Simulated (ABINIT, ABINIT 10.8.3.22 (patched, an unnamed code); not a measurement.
# A GW run on Ca2Si (Fm-3m) in ABINIT, with inputs changed

A base run on Ca2Si (Fm-3m), then changed inputs.

Method: LDA and many-body steps on it, plane waves, in ABINIT 10.8.3.22 (patched build).

This is a report of a sequence of runs, with most program output left out.

### 1. Set-up

Symmetry: Fm-3m, No. 225, cubic system. The conventional cell has a = 7.170 Å, b = 7.170 Å, c = 7.170 Å, α = 90.00°, β = 90.00°, γ = 90.00°. Nearest to Ca lie 4 Si at 3.10 Å. Nearest to Si lie 8 Ca at 3.10 Å. Farther neighbours are not listed.

The cell and positions are those that the Materials Project relaxed with its own functionals (PBE, PBE+U or r2SCAN), kept fixed.

### 2. Screening, 2×2×2 mesh, 73 bands, screening to 114.3 eV

This step: ABINIT 10.8.3.22 (patched build); RPA screening on LDA, plane waves, norm-conserving pseudopotentials.

The RPA dielectric matrix is built and inverted for each q.

Input file run.abi:

```
acell 3*1.0 Angstrom
rprim 
  -0.000000000000 3.585232820000 3.585232820000
  3.585232820000 -0.000000000000 3.585232820000
  3.585232820000 3.585232820000 -0.000000000000
ntypat 2
znucl 20 14
natom 3
typat 1 1 2
xred 
  0.750000000000 0.750000000000 0.750000000000
  0.250000000000 0.250000000000 0.250000000000
  0.000000000000 0.000000000000 0.000000000000
pp_dirpath "pseudos"
pseudos "Ca.upf, Si.upf"
ecut 30
ngkpt 2 2 2
nshiftk 1
shiftk 0 0 0
kptopt 1
chksymbreak 0
istwfk *1
occopt 1
irdwfk 1
optdriver 3
nband 73
ecuteps 4.2
inclvkb 2
awtr 1
symchi 1
indata_prefix "in"
outdata_prefix "out"
tmpdata_prefix "tmp"
```

Launch:

```bash
> abinit run.abi > log
```

It took 11 s on 1 MPI rank of Arm Neoverse V1, shared host; peak memory 0.21 GiB.

Numbers from this step:

| Item | Value |
| --- | --- |
| ε∞ with local fields, on this mesh, along the program's q direction | 68.29 |
| the same without local fields | 90.41 |
| plasma frequency | 18.95 eV |
| plane waves in the screening matrix | 259 |

Local fields lower ε∞ by 24 %. On a Γ-centred mesh this coarse the value itself is usually too large, while a short band sum pulls it down.

### 3. Base

The self-energy is evaluated for the states that the input lists, and the levels follow from it, in one-shot runs by the linearised quasiparticle equation.

This step: G0W0 on LDA, plane waves, norm-conserving pseudopotentials.

run.abi, as its differences from that of step 2:

```diff
@@ -24,8 +24,17 @@
 irdwfk 1
-optdriver 3
+optdriver 4
 nband 73
+gwcalctyp 0
+ecutsigx 30
+symsigma 1
+nkptgw 2
+kptgw 
+  0.5000000000 0.5000000000 0.0000000000
+  0.0000000000 0.0000000000 0.0000000000
+bdgw 
+  11 14
+  10 15
 ecuteps 4.2
-inclvkb 2
-awtr 1
-symchi 1
+irdscr 1
+ppmodel 1
 indata_prefix "in"
```

Launch:

```bash
> abinit run.abi > log
```

Run time: 11 s. Hardware: 1 MPI rank; peak memory 0.23 GiB.

Numbers from this step:

```yaml
g0w0_gap_on_the_points_computed: 1.097 eV
starting_gap_on_the_mesh: 0.5089 eV
k_of_the_valence_top: 0.5, 0.5, 0
k_of_the_conduction_bottom: 0.5, 0.5, 0
z_at_the_valence_top: 0.75
z_at_the_conduction_bottom: 0.774
least_direct_g0w0_gap_on_the_computed_points: 1.097 eV
```

The gap on the mesh goes from 0.51 eV to 1.10 eV, a correction of +0.59 eV.

### 4. Scissors in G

run.abi, as its differences from that of step 3:

```diff
@@ -39,2 +39,3 @@
 ppmodel 1
+mbpt_sciss 0.5 eV
 indata_prefix "in"
```

Launch:

```bash
> abinit run.abi > log
```

Run time: 11 s. Hardware: 1 MPI rank; peak memory 0.23 GiB.

Numbers from this step:

* G0W0 gap on the points computed: 1.161 eV
* starting gap on the mesh: 0.5089 eV
* k of the valence top: 0.5, 0.5, 0
* k of the conduction bottom: 0.5, 0.5, 0
* Z at the valence top: 0.753
* Z at the conduction bottom: 0.775
* least direct G0W0 gap on the computed points: 1.161 eV

### 5. Exchange cutoff of one hartree

run.abi, as its differences from that of step 4:

```diff
@@ -27,3 +27,3 @@
 gwcalctyp 0
-ecutsigx 30
+ecutsigx 1
 symsigma 1
@@ -39,3 +39,2 @@
 ppmodel 1
-mbpt_sciss 0.5 eV
 indata_prefix "in"
```

Launch:

```bash
> abinit run.abi > log
```

Wall time 2.9 s (1 MPI rank); peak memory 0.17 GiB.

The run ended normally, though the input holds a fault or crude settings.

The fault put into this input: exchange cutoff of one hartree. It printed a gap of 0.81 eV, an artefact of the input.

### 6. Side by side

Times are wall times on 1 MPI rank of Arm Neoverse V1, shared host, good to a factor of about two. A run's time includes the screening step that it read.

| run | mesh | bands | screening cutoff (eV) | DFT gap (eV) | gap on the mesh (eV) | direct (eV) | ε∞ used | time |
| --- | --- | --- | --- | --- | --- | --- | --- | --- |
| base | 2×2×2 | 73 | 114.3 | 0.509 | 1.097 | 1.097 | 68.29 | 22 s |
| scissors in G | 2×2×2 | 73 | 114.3 | 0.509 | 1.161 | 1.161 | 68.29 | 23 s |

### 7. Outcome

| Item | Value |
| --- | --- |
| base | 1.097 eV |
| scissors in G | 1.161 eV |
| known limits | not at the basis limit; mesh may overstate the screening; coarse k mesh |

Scissors in G: +0.064 eV against base (keys changed: mbpt_sciss). Bands and cutoff are finite, so the gap is not at the basis limit. The miss can reach some tenths of an eV and take either sign; the mesh is an error of its own. In the G0W0 runs levels were corrected at 2 k points alone, so a gap called «on the mesh» is the least over those, and an edge elsewhere would be missed. The 2×2×2 mesh is coarse for this cell, which bears on the long-range parts of exchange and screening. For the LDA start: The RPA ε∞ on this mesh reaches over 25; with a narrow direct gap a coarse mesh can overstate it, and the correction is then too small.

[Paths, hosts, dates, memory and timing lines, banners, echoed tables and standing remarks are left out of the program output.]

[Logs are printed without paths, hosts, clocks, repeated set-up lines and the standing remarks that a program may print on its own settings, such as how far it seeks lower states.]

[Runs of the session that timed out or met a known fault of the program may be left out.]

[Hosts, paths, dates, database ids (printed as entryN), source tags and the programs' standing remarks are cut or masked in the printed files.]

[G0W0 gaps are taken among the corrected bands and points alone; a level outside them can change the order at an edge.]

[Where the unnamed code stands beside ABINIT at settings called matched, ABINIT's density can come from a denser mesh and the files from another edition; pairs whose starting gaps differed by over 0.03 eV were left out, so agreement reads better than it is.]
